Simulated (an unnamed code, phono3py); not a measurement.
```
! title: NaCl (Fm-3m): lattice thermal conductivity
! method: DFT PBEsol, scalar-relativistic, plane waves, PAW; PAW set soft_1
! program: unnamed code
! settings of one run: cutoff 420 eV, 6×6×6 k-mesh, fixed occupations, search for lower states off, third order supercell 3×3×3, pair cutoff 5.001 Å, distances inside cutoff 3, atoms in the supercell 54, q-mesh of the transport sums 19×19×19, isotopes natural, dipole term asked on, 6×6×6 q-mesh, PAW set soft 1
! cost: 4 runs, 14 min in all on 8 threads of Arm Neoverse V2, shared host (the runs of this entry)
! notes: The database entry behind the starting cell differs from later determinations by our own check (an axis about 0.4 % short against later determinations). The program’s warnings: rigid motions undeclared. A measured thermal conductivity near room temperature is 7.1 W/m/K (arXiv:1611.05714); the calculated 8.92 W/m/K differs by +26 %. Four-phonon, defect and boundary scattering, which are left out, would lower the calculated value; thermal expansion is left out too. The conductivities include the coherence part between close branches; the shares for grains, isotopes, branches and paths are of the relaxation-time populations alone. [rest of the remark cut]
! highest frequency: 254.9 cm⁻¹
! Debye temperature from the second moment: 276 K
! κ at 300 K (relaxation time): 7.559 W/m/K
! κ at 300 K (full solution): 8.923 W/m/K
! mean free path at half of κ: 13.1 nm
! share of κ above the three lowest branches: 0.115
CELL_PARAMETERS angstrom
0.00000 2.80092 2.80092
2.80092 0.00000 2.80092
2.80092 2.80092 0.00000
ATOMIC_POSITIONS crystal
Na 0.00000 0.00000 0.00000
Cl 0.50000 0.50000 0.50000
```

[Logs are printed without paths, hosts, clocks, repeated set-up lines and the standing remarks that a program may print on its own settings, such as how far it seeks lower states.]

[Hosts, paths, dates, database ids (printed as entryN), source tags and the programs' standing remarks are cut or masked in the printed files.]

[A step with changed settings may run another functional than the one named; its input shows which.]
